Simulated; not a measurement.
# Si_F (+1) in a 72-atom cell of MgF2 (P4_2/mnm), part 2 of 2

Aim: the structure, spin and electronic states of Si_F in MgF2 (P4_2/mnm) with charge +1. The model is a cell of 72 host atoms with 1 F taken out and 1 Si put in.

Plane-wave PAW DFT, PBEsol; relaxation and single points of a defect supercell at fixed charge in a uniform background.

So far: Starting point; Relaxing the atoms, PBEsol.

## 2. Relaxing the atoms, PBEsol (continued)

Level of this step: plane-wave PAW DFT, PBEsol; relaxation of all atoms of a defect supercell at fixed charge in a uniform background; PAW set soft_1.

Relaxation path:

| step | energy less that of the first step (eV) | largest force component (eV/Å) |
| --- | --- | --- |
| 1 | 0.0000 | 8.8709 |
| 2 | -4.2815 | 4.5763 |
| 3 | -6.3904 | 1.0990 |
| 4 | -7.0837 | 0.3080 |
| 5 | -7.1958 | 0.2657 |
| 6 | -7.3043 | 0.4212 |
| 7 | -7.5221 | 0.4861 |
| 8 | -7.5700 | 1.8579 |
| 9 | -7.6176 | 0.8223 |
| 10 | -7.7541 | 0.2642 |
| 11 | -7.7783 | 0.0957 |
| 12 | -7.7801 | 0.0412 |
| 13 | -7.7803 | 0.0062 |

The atoms that moved most (Å, from the sites as typed, ahead of the random displacement, the mean shift of all atoms taken out):

| atom | dx | dy | dz | length |
| --- | --- | --- | --- | --- |
| Si28 | 0.474 | 0.836 | 0.001 | 0.961 |
| F66 | -0.298 | -0.487 | -0.001 | 0.571 |
| Mg25 | -0.472 | 0.111 | 0.000 | 0.485 |
| F33 | -0.215 | 0.220 | 0.042 | 0.310 |
| F27 | -0.214 | 0.218 | -0.041 | 0.308 |
| F71 | 0.243 | -0.151 | 0.013 | 0.287 |
| F65 | 0.242 | -0.151 | -0.012 | 0.285 |
| F30 | -0.253 | 0.089 | 0.000 | 0.269 |

The largest force component ends at 0.0062 eV/Å, within the tolerance of 0.02 eV/Å. The energy fell by 7.78 eV, counted from the randomly displaced start.

Neighbours of Si28 at the end:

| atom | distance (Å) |
| --- | --- |
| F66 | 1.826 |
| Mg25 | 2.452 |
| Mg68 | 2.586 |
| Mg62 | 2.586 |
| F27 | 2.604 |
| F33 | 2.604 |
| F65 | 2.643 |
| F71 | 2.643 |

Among the atoms that came to bonding distance: F66–Si28 1.83 Å (from 3.35).

## 3. Single point on the relaxed structure

The relaxed structure is kept and the sampling changed to a 2×2×2 shifted mesh. This run also reports how far each state near the gap is spread, and the spin density at the nuclei.

The sampling is now a 2×2×2 shifted mesh.

Contents of qp1_M2.point/input.yaml:

```yaml
crystal:
  checkpoint: "../qp1_M2.relax.run"
  host: checkpoint
total_charge: 1
basis:
  ecutwfc: 420
  xc_grid: 2
hamiltonian:
  xc: pbesol
  pseudopotentials: { kind: paw, paw: { folder: soft_1 }, xc_functional: pbe }
kpoints:
  mp_grid: { grid: [2, 2, 2], shift: [0.5, 0.5, 0.5] }
magnetization:
  spin_polarized: true
  initial_magnetization: 2
  spin_locking: { lock_magnetization: hard }
scf:
  occupations: { method: fermi_dirac, width: 0.01 }
  max_iter: 100
output:
  forces: true
  eigenvalues: true
  charged_corrections:
    epsilon: [2.03, 2.03, 2.06]
    static_epsilon: [5.73, 5.73, 4.84]
    defect_position: [0.401731, 0.598269, 0.5]
  eigenstates: { localisation: true }
  populations: true
  efg: {}
checkpoint:
  read: "../qp1_M2.relax.run"
  write: "../qp1_M2.point.run"
  compress: false
  write_wavefunctions: false
  write_every: 100000
```

On the command line:

```sh
> dft run input.yaml --threads 4 --pin off --max-ram 15073MiB --backend cpu --events-out ev --progress --plain --runs-dir out
```

Numbers of over 12 decimals in the logs are rounded to 6 here.

Output:

```text
[...]
crystal.checkpoint: the structure is that of <dir>, a `relax` run, at its step 13: its result, under pbesol at a charge of 1 e; 72 atoms read, 0 with a starting moment; crystal.structure_sha256 for this input is
[...]
Crystal: 72 atoms, lattice volume = 791.292 Å³
Basis set: ecut = 420 eV, 15483 PW (Γ), exchange–correlation on 128×128×128 points (8 copies of the dense FFT grid, shifted against one another)
Bands: 359, of which v1, the nominal top of the filled ones, is band 286 counted from 1 (285 counted from 0)
Symmetry: 1 space group operations
[...]
k-points: 4 of 8 (time reversal used)
[...]
Stability of the state it starts from, as read at its close in the collinear treatment: not read negative (Ritz values of 1 − χ₀K, real part plus size of imaginary part, from 0.99 to 1.4, by its mixing steps under no symmetry); [...]
Starting moments: Σ|m| = 2 μB on 72 of 72 sites; this step starts from the density that it was given
[...]
iter 1 solved again at ethr=7.42e-8 eV; its pass at ethr=3.10e-3 eV (dr2=4.24e-4 eV) is discarded
[...]
SCF iter   4: F=-84250.236131 eV  HF=-84250.236131 eV  |F-HF|=1.31e-9  |Δ(HF+E_count)|=   3.37e-8  Δρ=8.84e-7 (↑8.84e-7 ↓7.12e-7)  dr2=1.39e-8  dr2_m=1.00e-9  M=2.000 μB ∫|m|=2.039 μB  ethr=1.75e-11  ⟨swp⟩=8.5  Hψ=11390  notcnv=0
SCF 1 converged in 4 iterations: F = -84250.236131 eV  dr2 = 1.39e-8
[...]
SCF converged after 4 iterations
Magnetization: 2.0000 μB (287.0000 up, 285.0000 down)
Absolute magnetization: 2.0349 μB (∫|ρ↑−ρ↓|, with the PAW one-centre terms)
[...]
Per-site moments (μB) at R_I (Å): [(4.0257703681327066e-5, 0.809932), (2.473281350557949e-5, 0.817688), (0.000317639, 0.819111), [... 69 left out ...]
Free energy (F): -84250.236131 eV
[...]
Internal energy: -84250.236131 eV  (E = F + TS)
E sigma→0 (E₀):  -84250.236131 eV
Fermi energy:    7.419396 (↑ 7.811584, ↓ 5.535930) eV
[...]
--- Forces (eV/Å), atoms counted from 1 ---
  atom   1  Mg     0.00028988     0.00015486    -0.00053150
  atom   2  Mg     0.00001091    -0.00070196     0.00005087
  [... 6 atoms left out ...]
  atom   9  F     -0.00130975     0.00014521     0.00130095
  [... 5 atoms left out ...]
  atom  15  F     -0.00142955    -0.00128303    -0.00123663
  [... 9 atoms left out ...]
  atom  25  Mg     0.00266482    -0.00389743    -0.00013923
  [... 2 atoms left out ...]
  atom  28  Si    -0.00503691     0.00369714    -0.00201482
  atom  29  F      0.00227981     0.00035164     0.00081021
  [... 5 atoms left out ...]
  atom  35  F      0.00131148     0.00109718    -0.00038524
  [... 12 atoms left out ...]
  atom  48  F     -0.00256475     0.00353619    -0.00030652
  [... 13 atoms left out ...]
  atom  62  Mg     0.00293287    -0.00061869    -0.00228213
  [... 3 atoms left out ...]
  atom  66  F      0.00056664    -0.00025545     0.00366678
  [... 1 atom left out ...]
  atom  68  Mg     0.00065287    -0.00120765     0.00217727
  [... 4 atoms left out ...]
  max |Σ_I F_I| component: 4.97e-5 eV/Å
--- PAW observables at the nuclei: V_zz in 10²¹ V/m², potentials from the cell's mean, atoms counted from 1 ---
  [... 16 lines on atoms farther from the defect left out ...]
  atom   9  F  V_zz =    -4.849663   η = 0.3820   by run symmetry: allowed
            electrostatic potential = -735.697833 V   contact ρ = 3114.827367 e/Å³   contact ρ_s (e/Å³): all electrons +0.046787, valence +0.052030
  [... 10 lines on atoms farther from the defect left out ...]
  atom  15  F  V_zz =    -4.850971   η = 0.3827   by run symmetry: allowed
[...]
atom  25  Mg V_zz =    -1.581051   η = 0.8842   by run symmetry: allowed
[...]
atom  28  Si V_zz =   +10.811241   η = 0.0255   by run symmetry: allowed
[...]
atom  29  F  V_zz =    -4.579687   η = 0.1929   by run symmetry: allowed
[...]
atom  35  F  V_zz =    -4.578679   η = 0.1926   by run symmetry: allowed
[...]
atom  48  F  V_zz =    -5.411888   η = 0.0574   by run symmetry: allowed
[...]
atom  62  Mg V_zz =    -0.726453   η = 0.7974   by run symmetry: allowed
[...]
atom  66  F  V_zz =    +8.647535   η = 0.3227   by run symmetry: allowed
[...]
atom  68  Mg V_zz =    -0.728687   η = 0.7941   by run symmetry: allowed
[...]
F Makov-Payne    = n/a  (the rows are of the electrons' constant alone; dft place-levels tells what screens the charge)
[...]
--- Band table (eV; the first three rows and the last of 8) ---
[...]
[... further k-points left out ...]
--- Löwdin populations: 72 sites ---
  site symbol       q [e]    m [muB]
     0     Mg      8.3426     0.0002
     1     Mg      8.3418     0.0001
  [... 6 atoms left out ...]
     8      F      7.7715     0.0020
  [... 5 atoms left out ...]
    14      F      7.7715     0.0020
  [... 9 atoms left out ...]
    24     Mg      8.3774     0.0277
  [... 2 atoms left out ...]
    27     Si      4.1912     1.5725
    28      F      7.7687     0.0080
  [... 5 atoms left out ...]
    34      F      7.7687     0.0080
  [... 12 atoms left out ...]
    47      F      7.7664     0.0158
  [... 13 atoms left out ...]
    61     Mg      8.3771     0.0273
  [... 3 atoms left out ...]
    65      F      7.5419     0.0233
  [... 1 atom left out ...]
    67     Mg      8.3770     0.0272
  [... 4 atoms left out ...]
  spilling = 0.004401 (of n_electrons = 572.000000)
```

The job ended after 2.8 min (4 threads of Intel Xeon Platinum 8259CL at 2.50GHz (Skylake/Cascade Lake), shared host; peak memory 5.4 GiB; 10 min of CPU time).

In the SCF lines HF is the Harris–Foulkes energy and dr2 the Hartree energy of the density residual, in eV; the loop may stop once dr2 is under the threshold and the program's other checks hold. Hψ counts applications of the Hamiltonian.

Under PBEsol at a 2×2×2 shifted mesh the largest force component on this structure is 0.01 eV/Å.

States next to the filling edge at the first k-point, on the run's own zero (eigenstates.tsv). The participation number counts the atoms that a state is spread over, of 72; bands count from 0.

| spin | band | energy (eV) | occupation | participation | largest share on | share |
| --- | --- | --- | --- | --- | --- | --- |
| down | 279 | 2.072 | 1.00 | 21.1 | F3 | 0.11 |
| down | 280 | 2.082 | 1.00 | 19.2 | F36 | 0.16 |
| down | 281 | 2.113 | 1.00 | 18.1 | F39 | 0.13 |
| down | 282 | 2.197 | 1.00 | 21.0 | F39 | 0.08 |
| down | 283 | 2.312 | 1.00 | 27.6 | F23 | 0.07 |
| down | 284 | 3.113 | 1.00 | 4.4 | Si28 | 0.45 |
| down | 285 | 7.962 | 0.00 | 4.0 | Si28 | 0.47 |
| down | 286 | 8.338 | 0.00 | 3.5 | Si28 | 0.51 |
| down | 287 | 9.248 | 0.00 | 7.9 | Si28 | 0.32 |
| down | 288 | 10.221 | 0.00 | 45.1 | Si28 | 0.10 |
| down | 289 | 11.198 | 0.00 | 58.4 | F47 | 0.03 |
| up | 281 | 2.106 | 1.00 | 16.7 | F39 | 0.16 |
| up | 282 | 2.190 | 1.00 | 20.6 | F39 | 0.09 |
| up | 283 | 2.289 | 1.00 | 29.8 | F24 | 0.07 |
| up | 284 | 2.438 | 1.00 | 10.6 | Si28 | 0.24 |
| up | 285 | 6.573 | 1.00 | 3.8 | Si28 | 0.49 |
| up | 286 | 6.881 | 1.00 | 3.2 | Si28 | 0.55 |
| up | 287 | 8.736 | 0.00 | 5.4 | Si28 | 0.40 |
| up | 288 | 10.108 | 0.00 | 63.6 | Si28 | 0.05 |
| up | 289 | 11.142 | 0.00 | 57.0 | F47 | 0.04 |
| up | 290 | 11.251 | 0.00 | 55.4 | F63 | 0.04 |
| up | 291 | 11.321 | 0.00 | 53.9 | F72 | 0.04 |

Under PBEsol at the first k-point of a 2×2×2 shifted mesh, the highest filled state is spin up, spread over 3 of 72 atoms, and the lowest empty one, 1.08 eV above it, is spin down, spread over 4 of 72 atoms.

Valence electrons by atom (Löwdin), nearest atoms first, with the excess over far atoms of the same element, which can also hold differences between inequivalent host sites (the log counts sites from 0):

| atom | distance from the centre (Å) | electrons | excess |
| --- | --- | --- | --- |
| Si28 | 0.96 | 4.191 | - |
| Mg62 | 2.23 | 8.377 | 0.035 |
| Mg68 | 2.24 | 8.377 | 0.035 |
| Mg25 | 2.41 | 8.377 | 0.035 |
| F48 | 2.63 | 7.766 | -0.008 |
| F66 | 2.79 | 7.542 | -0.232 |
| F9 | 2.80 | 7.772 | -0.003 |
| F15 | 2.80 | 7.771 | -0.003 |

The largest moments in the atoms' spheres: Si28 0.26, F33 0.05, F27 0.05, F71 0.04, F65 0.04, F66 0.02 μB.

Contact couplings A = (2/3) μ0 ge μB gN μN ρs / (2S h), for each element's most abundant magnetic isotope:

| atom | isotope | distance from the centre (Å) | contact spin density (e/Å³) | A (MHz) |
| --- | --- | --- | --- | --- |
| F33 | 19F | 3.07 | 0.735 | 229.0 |
| F27 | 19F | 3.07 | 0.733 | 228.6 |
| F71 | 19F | 3.02 | 0.681 | 212.4 |
| F65 | 19F | 3.01 | 0.680 | 212.1 |
| F48 | 19F | 2.63 | 0.354 | 110.3 |
| F34 | 19F | 3.06 | 0.324 | 101.1 |
| F22 | 19F | 3.06 | 0.323 | 100.8 |
| F35 | 19F | 2.85 | 0.171 | 53.2 |
| F29 | 19F | 2.85 | 0.170 | 53.1 |
| Mg25 | 25Mg | 2.41 | 1.31 | -26.5 |

From the caveats of place-levels on the PBEsol run of this state at a 2×2×2 shifted mesh, each cut to its opening words:

- charge +1 (2 μB): its displacements don't fall off away from the defect: farther atoms stand 0.064 Å off the host's places
- charge +1 (2 μB): flagged: stability check not made

## 4. What came out

```
charge                                                                 : +1
total moment                                                           : 2.00 μB, locked in the input
energy over the lowest state of this charge, uncorrected               : 1.10 eV
energy gained in the first finished relaxation of this state as set up : 7.78 eV, from the randomly displaced start
largest displacement from the ideal sites                              : 0.96 Å
neighbours of Si28                                                     : F 1.83, Mg 2.45, Mg 2.59, Mg 2.59, F 2.60, F 2.60, F 2.64, F 2.64 Å
correction by place-levels, image charge and alignment (PBEsol)        : 0.52 eV
move of Si28 off its site                                              : 0.96 Å
highest filled state at the first k-point                              : spin up, spread over 3 of 72 atoms
lowest empty state at the first k-point                                : 1.08 eV above it, spin down, spread over 4 of 72 atoms
largest contact hyperfine coupling                                     : 229 MHz (19F, F33)
```

What this shows: At charge +1 the cell relaxes by 7.78 eV from its start (a figure that depends in part on that start) in its first finished relaxation; after the last one (PBEsol) atoms stand up to 0.96 Å from the ideal sites; at the first k-point the highest filled state is spread over 3 of 72 atoms and the lowest empty one lies 1.08 eV above it. place-levels (PBEsol) holds charge +1 at 0 μB (lowest) and 2 μB (1.15 eV over the lowest), and puts (+1/0) at 5.60 eV above the valence top, with a gap of 6.89 eV. Another run of this charge, with another spin or start, lies 1.10 eV lower under PBEsol at a 2×2×2 shifted mesh, so this is not the ground state. The energy fell by 7.780 eV from the randomly displaced start; against the sites as typed, Si28 ends farthest off, by 0.96 Å, once the mean shift is taken out. Si28 ends 0.96 Å from where it was put, so the defect's name tells the start alone. Limits: PBEsol makes the gap too small and tends to spread out bound carriers.

[Logs are printed without paths, hosts, clocks, repeated set-up lines and the standing remarks that a program may print on its own settings, such as how far it seeks lower states.]

[Hosts, paths, dates, database ids (printed as entryN), source tags and the programs' standing remarks are cut or masked in the printed files.]

[A defect's name tells the site on which it was built; relaxed atoms can leave that site.]

[For some hosts the program warned that the k-mesh of the response run may be too coarse for force constants and the static dielectric constant; such warnings are not shown here.]
